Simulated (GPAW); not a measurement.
LiF (Griceite), treated twice.

The structure is cubic, space group Fm-3m (No. 225). The conventional cell has a = 4.028 Å, b = 4.028 Å, c = 4.028 Å, α = 90.00°, β = 90.00°, γ = 90.00°. Li has 6 F at 2.01 Å nearest. F has 6 Li at 2.01 Å nearest. Farther neighbours and most contacts between anions are not listed.

```cif
data_structure
_symmetry_space_group_name_H-M 'P 1'
_symmetry_Int_Tables_number 1
_cell_length_a 2.8482
_cell_length_b 2.8482
_cell_length_c 2.8482
_cell_angle_alpha 60.000
_cell_angle_beta 60.000
_cell_angle_gamma 60.000
_cell_volume 16.34
loop_
_atom_site_label
_atom_site_type_symbol
_atom_site_fract_x
_atom_site_fract_y
_atom_site_fract_z
_atom_site_occupancy
Li1 Li 0.00000 0.00000 0.00000 1
F2 F 0.50000 0.50000 0.50000 1
```

The cell and positions come from the Crystallography Open Database and are kept as given unless a step says otherwise.

The first (GPAW, G0W0 on PBE, PAW, 6×6×6 mesh, 51 bands, screening to 125 eV, Godby-Needs plasmon pole) moved the gap on the mesh from 9.07 eV to 13.21 eV.

**Question.** What gap does the second give (GPAW, G0W0 on PBE, PAW, 6×6×6 mesh, 51 bands, screening to 125 eV, multipole)?

12.97 eV, that is −0.25 eV from the first. The treatment of frequency matters here.

These stock PAW sets were not made for GW.

In the G0W0 run levels were corrected at 1 k point alone, so a gap called «on the mesh» is the least over those, and an edge elsewhere would be missed.

Measured cost of this study's runs, whether or not they are used above (GPAW, PBE, LiF, 2 atoms, k-mesh 6×6×6, cutoff 600 eV), all on 4 MPI ranks of Arm Neoverse V1, shared host:

| run | bands | screening cutoff | frequencies | wall time |
| --- | --- | --- | --- | --- |
| states at fixed density | 61 | – | – | 4.7 s |
| G0W0 | 51 | 125 eV | plasmon pole | 20 s |
| G0W0 | 51 | 125 eV | – | 22 s |

Each time is that of one step. Some steps read the files of earlier runs, which need not all be listed here.

[Paths, hosts, dates, memory and timing lines, banners, echoed tables and standing remarks are left out of the program output.]

[Logs are printed without paths, hosts, clocks, repeated set-up lines and the standing remarks that a program may print on its own settings, such as how far it seeks lower states.]

[Runs of the session that timed out or met a known fault of the program may be left out.]

[Hosts, paths, dates, database ids (printed as entryN), source tags and the programs' standing remarks are cut or masked in the printed files.]
